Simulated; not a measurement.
# GaN: the band gap under zero-point and thermal motion, part 3 of 6

Aim: by how much do lattice vibrations shift the gap of GaN at 0 K and on heating? The cell was relaxed beforehand at this level; its volume lies 3.4 % under that of the starting entry.

DFT LDA, scalar-relativistic, plane waves, PAW; PAW set soft_1.

So far, gap on the ground-state mesh (eV): step 2 (tight relaxation) 1.96; step 3 (effective masses) 1.96. Also highest frequency (cm⁻¹): step 5 (phonons) 731.

## 6. The crystal at rest

The undisplaced cell with the same mesh and settings, so that errors cancel in the differences.

System of this step: GaN. The cell holds 128 atoms: 64 Ga and 64 N. Its edges and angles: a = 12.601 Å, b = 12.601 Å, c = 12.601 Å, α = 60.0°, β = 60.0°, γ = 60.0°. It derives from GaN, repeated 4×4×4.

The input, input.yaml:

```yaml
crystal:
  lattice:
    - [0.0, 8.9104100564, 8.9104100564]
    - [8.9104100564, 0.0, 8.9104100564]
    - [8.9104100564, 8.9104100564, 0.0]
  atoms:
    - { symbol: Ga, position: [0.0, 0.0, 0.0] }
    - { symbol: Ga, position: [0.25, 0.0, 0.0] }
    - { symbol: Ga, position: [0.5, 0.0, 0.0] }
    - { symbol: Ga, position: [0.75, 0.0, 0.0] }
    - { symbol: Ga, position: [0.0, 0.25, 0.0] }
    - { symbol: Ga, position: [0.25, 0.25, 0.0] }
    - { symbol: Ga, position: [0.5, 0.25, 0.0] }
    - { symbol: Ga, position: [0.75, 0.25, 0.0] }
    - { symbol: Ga, position: [0.0, 0.5, 0.0] }
    - { symbol: Ga, position: [0.25, 0.5, 0.0] }
    - { symbol: Ga, position: [0.5, 0.5, 0.0] }
    - { symbol: Ga, position: [0.75, 0.5, 0.0] }
    - { symbol: Ga, position: [0.0, 0.75, 0.0] }
    - { symbol: Ga, position: [0.25, 0.75, 0.0] }
    - { symbol: Ga, position: [0.5, 0.75, 0.0] }
    - { symbol: Ga, position: [0.75, 0.75, 0.0] }
    - { symbol: Ga, position: [0.0, 0.0, 0.25] }
    - { symbol: Ga, position: [0.25, 0.0, 0.25] }
    - { symbol: Ga, position: [0.5, 0.0, 0.25] }
    - { symbol: Ga, position: [0.75, 0.0, 0.25] }
    - { symbol: Ga, position: [0.0, 0.25, 0.25] }
    - { symbol: Ga, position: [0.25, 0.25, 0.25] }
    - { symbol: Ga, position: [0.5, 0.25, 0.25] }
    - { symbol: Ga, position: [0.75, 0.25, 0.25] }
    - { symbol: Ga, position: [0.0, 0.5, 0.25] }
    - { symbol: Ga, position: [0.25, 0.5, 0.25] }
    - { symbol: Ga, position: [0.5, 0.5, 0.25] }
    - { symbol: Ga, position: [0.75, 0.5, 0.25] }
    - { symbol: Ga, position: [0.0, 0.75, 0.25] }
    - { symbol: Ga, position: [0.25, 0.75, 0.25] }
    - { symbol: Ga, position: [0.5, 0.75, 0.25] }
    - { symbol: Ga, position: [0.75, 0.75, 0.25] }
    - { symbol: Ga, position: [0.0, 0.0, 0.5] }
    - { symbol: Ga, position: [0.25, 0.0, 0.5] }
    - { symbol: Ga, position: [0.5, 0.0, 0.5] }
    - { symbol: Ga, position: [0.75, 0.0, 0.5] }
    - { symbol: Ga, position: [0.0, 0.25, 0.5] }
    - { symbol: Ga, position: [0.25, 0.25, 0.5] }
    - { symbol: Ga, position: [0.5, 0.25, 0.5] }
    - { symbol: Ga, position: [0.75, 0.25, 0.5] }
    - { symbol: Ga, position: [0.0, 0.5, 0.5] }
    - { symbol: Ga, position: [0.25, 0.5, 0.5] }
    - { symbol: Ga, position: [0.5, 0.5, 0.5] }
    - { symbol: Ga, position: [0.75, 0.5, 0.5] }
    - { symbol: Ga, position: [0.0, 0.75, 0.5] }
    - { symbol: Ga, position: [0.25, 0.75, 0.5] }
    - { symbol: Ga, position: [0.5, 0.75, 0.5] }
    - { symbol: Ga, position: [0.75, 0.75, 0.5] }
    - { symbol: Ga, position: [0.0, 0.0, 0.75] }
    - { symbol: Ga, position: [0.25, 0.0, 0.75] }
    - { symbol: Ga, position: [0.5, 0.0, 0.75] }
    - { symbol: Ga, position: [0.75, 0.0, 0.75] }
    - { symbol: Ga, position: [0.0, 0.25, 0.75] }
    - { symbol: Ga, position: [0.25, 0.25, 0.75] }
    - { symbol: Ga, position: [0.5, 0.25, 0.75] }
    - { symbol: Ga, position: [0.75, 0.25, 0.75] }
    - { symbol: Ga, position: [0.0, 0.5, 0.75] }
    - { symbol: Ga, position: [0.25, 0.5, 0.75] }
    - { symbol: Ga, position: [0.5, 0.5, 0.75] }
    - { symbol: Ga, position: [0.75, 0.5, 0.75] }
    - { symbol: Ga, position: [0.0, 0.75, 0.75] }
    - { symbol: Ga, position: [0.25, 0.75, 0.75] }
    - { symbol: Ga, position: [0.5, 0.75, 0.75] }
    - { symbol: Ga, position: [0.75, 0.75, 0.75] }
    - { symbol: "N", position: [0.0625, 0.0625, 0.0625] }
    - { symbol: "N", position: [0.3125, 0.0625, 0.0625] }
    - { symbol: "N", position: [0.5625, 0.0625, 0.0625] }
    - { symbol: "N", position: [0.8125, 0.0625, 0.0625] }
    - { symbol: "N", position: [0.0625, 0.3125, 0.0625] }
    - { symbol: "N", position: [0.3125, 0.3125, 0.0625] }
    - { symbol: "N", position: [0.5625, 0.3125, 0.0625] }
    - { symbol: "N", position: [0.8125, 0.3125, 0.0625] }
    - { symbol: "N", position: [0.0625, 0.5625, 0.0625] }
    - { symbol: "N", position: [0.3125, 0.5625, 0.0625] }
    - { symbol: "N", position: [0.5625, 0.5625, 0.0625] }
    - { symbol: "N", position: [0.8125, 0.5625, 0.0625] }
    - { symbol: "N", position: [0.0625, 0.8125, 0.0625] }
    - { symbol: "N", position: [0.3125, 0.8125, 0.0625] }
    - { symbol: "N", position: [0.5625, 0.8125, 0.0625] }
    - { symbol: "N", position: [0.8125, 0.8125, 0.0625] }
    - { symbol: "N", position: [0.0625, 0.0625, 0.3125] }
    - { symbol: "N", position: [0.3125, 0.0625, 0.3125] }
    - { symbol: "N", position: [0.5625, 0.0625, 0.3125] }
    - { symbol: "N", position: [0.8125, 0.0625, 0.3125] }
    - { symbol: "N", position: [0.0625, 0.3125, 0.3125] }
    - { symbol: "N", position: [0.3125, 0.3125, 0.3125] }
    - { symbol: "N", position: [0.5625, 0.3125, 0.3125] }
    - { symbol: "N", position: [0.8125, 0.3125, 0.3125] }
    - { symbol: "N", position: [0.0625, 0.5625, 0.3125] }
    - { symbol: "N", position: [0.3125, 0.5625, 0.3125] }
    - { symbol: "N", position: [0.5625, 0.5625, 0.3125] }
    - { symbol: "N", position: [0.8125, 0.5625, 0.3125] }
    - { symbol: "N", position: [0.0625, 0.8125, 0.3125] }
    - { symbol: "N", position: [0.3125, 0.8125, 0.3125] }
    - { symbol: "N", position: [0.5625, 0.8125, 0.3125] }
    - { symbol: "N", position: [0.8125, 0.8125, 0.3125] }
    - { symbol: "N", position: [0.0625, 0.0625, 0.5625] }
    - { symbol: "N", position: [0.3125, 0.0625, 0.5625] }
    - { symbol: "N", position: [0.5625, 0.0625, 0.5625] }
    - { symbol: "N", position: [0.8125, 0.0625, 0.5625] }
    - { symbol: "N", position: [0.0625, 0.3125, 0.5625] }
    - { symbol: "N", position: [0.3125, 0.3125, 0.5625] }
    - { symbol: "N", position: [0.5625, 0.3125, 0.5625] }
    - { symbol: "N", position: [0.8125, 0.3125, 0.5625] }
    - { symbol: "N", position: [0.0625, 0.5625, 0.5625] }
    - { symbol: "N", position: [0.3125, 0.5625, 0.5625] }
    - { symbol: "N", position: [0.5625, 0.5625, 0.5625] }
    - { symbol: "N", position: [0.8125, 0.5625, 0.5625] }
    - { symbol: "N", position: [0.0625, 0.8125, 0.5625] }
    - { symbol: "N", position: [0.3125, 0.8125, 0.5625] }
    - { symbol: "N", position: [0.5625, 0.8125, 0.5625] }
    - { symbol: "N", position: [0.8125, 0.8125, 0.5625] }
    - { symbol: "N", position: [0.0625, 0.0625, 0.8125] }
    - { symbol: "N", position: [0.3125, 0.0625, 0.8125] }
    - { symbol: "N", position: [0.5625, 0.0625, 0.8125] }
    - { symbol: "N", position: [0.8125, 0.0625, 0.8125] }
    - { symbol: "N", position: [0.0625, 0.3125, 0.8125] }
    - { symbol: "N", position: [0.3125, 0.3125, 0.8125] }
    - { symbol: "N", position: [0.5625, 0.3125, 0.8125] }
    - { symbol: "N", position: [0.8125, 0.3125, 0.8125] }
    - { symbol: "N", position: [0.0625, 0.5625, 0.8125] }
    - { symbol: "N", position: [0.3125, 0.5625, 0.8125] }
    - { symbol: "N", position: [0.5625, 0.5625, 0.8125] }
    - { symbol: "N", position: [0.8125, 0.5625, 0.8125] }
    - { symbol: "N", position: [0.0625, 0.8125, 0.8125] }
    - { symbol: "N", position: [0.3125, 0.8125, 0.8125] }
    - { symbol: "N", position: [0.5625, 0.8125, 0.8125] }
    - { symbol: "N", position: [0.8125, 0.8125, 0.8125] }
kpoints:
  mp_grid: { grid: [2, 2, 2] }
hamiltonian:
  xc: lda
  pseudopotentials: { kind: paw, paw: { folder: soft_1 }, xc_functional: pbe }
scf:
  occupations: { method: gaussian, width: 0.01 }
  n_extra_bands: 32
output:
  stress: true
  eigenvalues: true
  eigenstates: { kpoints: [[0.0, 0.0, 0.0], [0.0, 0.0, 0.0]] }
```

Command:

```sh
$ dft run input.yaml --threads 4 --pin off --max-ram 10240MiB --backend cpu --events-out ev --progress --plain --runs-dir out
```

Numbers of over 12 decimals in the logs are rounded to 6 here.

Output:

```text
[...]
Crystal: 128 atoms, lattice volume = 1414.891 Å³
Basis set: ecut = 420 eV, 27581 PW (Γ)
Bands: 608, of which v1, the nominal top of the filled ones, is band 576 counted from 1 (575 counted from 0)
Symmetry: 1536 space group operations
[...]
k-points: 3 of 8
[...]
SCF iter   1: F=—  HF=-261294.790814 eV  |F-HF|=—  |Δ(HF+E_count)|=         —  Δρ=1.07e-1  dr2=1.42e2  ethr=3.10e-3  ⟨swp⟩=5.3  Hψ=6203  notcnv=0  defer=6
[...]
SCF iter  10: F=-261253.591419 eV  HF=-261253.591419 eV  |F-HF|=2.91e-11  |Δ(HF+E_count)|=   8.56e-9  Δρ=1.74e-7  dr2=5.39e-10  ethr=1.33e-12  ⟨swp⟩=1.0  Hψ=5320  notcnv=0
SCF 1 converged in 10 iterations: F = -261253.591419 eV  dr2 = 5.39e-10
[...]
SCF converged after 10 iterations
Free energy (F): -261253.591419 eV
[...]
Internal energy: -261253.591419 eV  (E = F + TS)
E sigma→0 (E₀):  -261253.591419 eV
Fermi energy:    10.786584 eV
[...]
--- Stress (GPa, compression-positive) ---
       -0.012509       0.000000       0.000000
        0.000000      -0.012509       0.000000
        0.000000       0.000000      -0.012509
  P = ⅓ Tr σ = -0.0125 GPa (-0.125 kbar)
--- Band table (eV) ---
  k-point 0: bands = [... 572 lower, 9.2545, 9.8061, 9.8061, 9.8061, 11.7670, 13.0735, 13.0735, 13.0735, ... 28 higher]
  k-point 1: bands = [... 572 lower, 9.6339, 9.6339, 9.6339, 9.6339, 12.8654, 12.8654, 13.8193, 13.8193, ... 28 higher]
  k-point 2: bands = [... 572 lower, 9.5849, 9.5849, 9.5849, 9.5849, 13.2211, 13.2211, 13.6442, 13.6442, ... 28 higher]
```

The job ended after 6.6 min (4 threads of Arm Neoverse V1, shared host; peak memory 6.2 GiB; 26 min of CPU time).

Numbers from this step:

```
free energy     : -261253.5914 eV
pressure        : -0.01251 GPa
energy per atom : -2041.0437 eV
```

From the run's Fermi level; bands 1 to 576 are filled. Levels at the listed points:

```
k1  k2  k3  band 574 (eV)  band 575 (eV)  band 576 (eV)  band 577 (eV)  band 578 (eV)  band 579 (eV)
 0   0   0        -0.9805        -0.9805        -0.9805         0.9804          2.287          2.287
 0   0   0        -0.9805        -0.9805        -0.9805         0.9804          2.287          2.287
```

The run ends at a pressure of -0.01 GPa.

[end of part 3 of 6]

[Launcher and loader lines and one remark on files are left out of these logs.]

[Logs are printed without paths, hosts, clocks, repeated set-up lines and the standing remarks that a program may print on its own settings, such as how far it seeks lower states.]

[Hosts, paths, dates, database ids (printed as entryN), source tags and the programs' standing remarks are cut or masked in the printed files.]
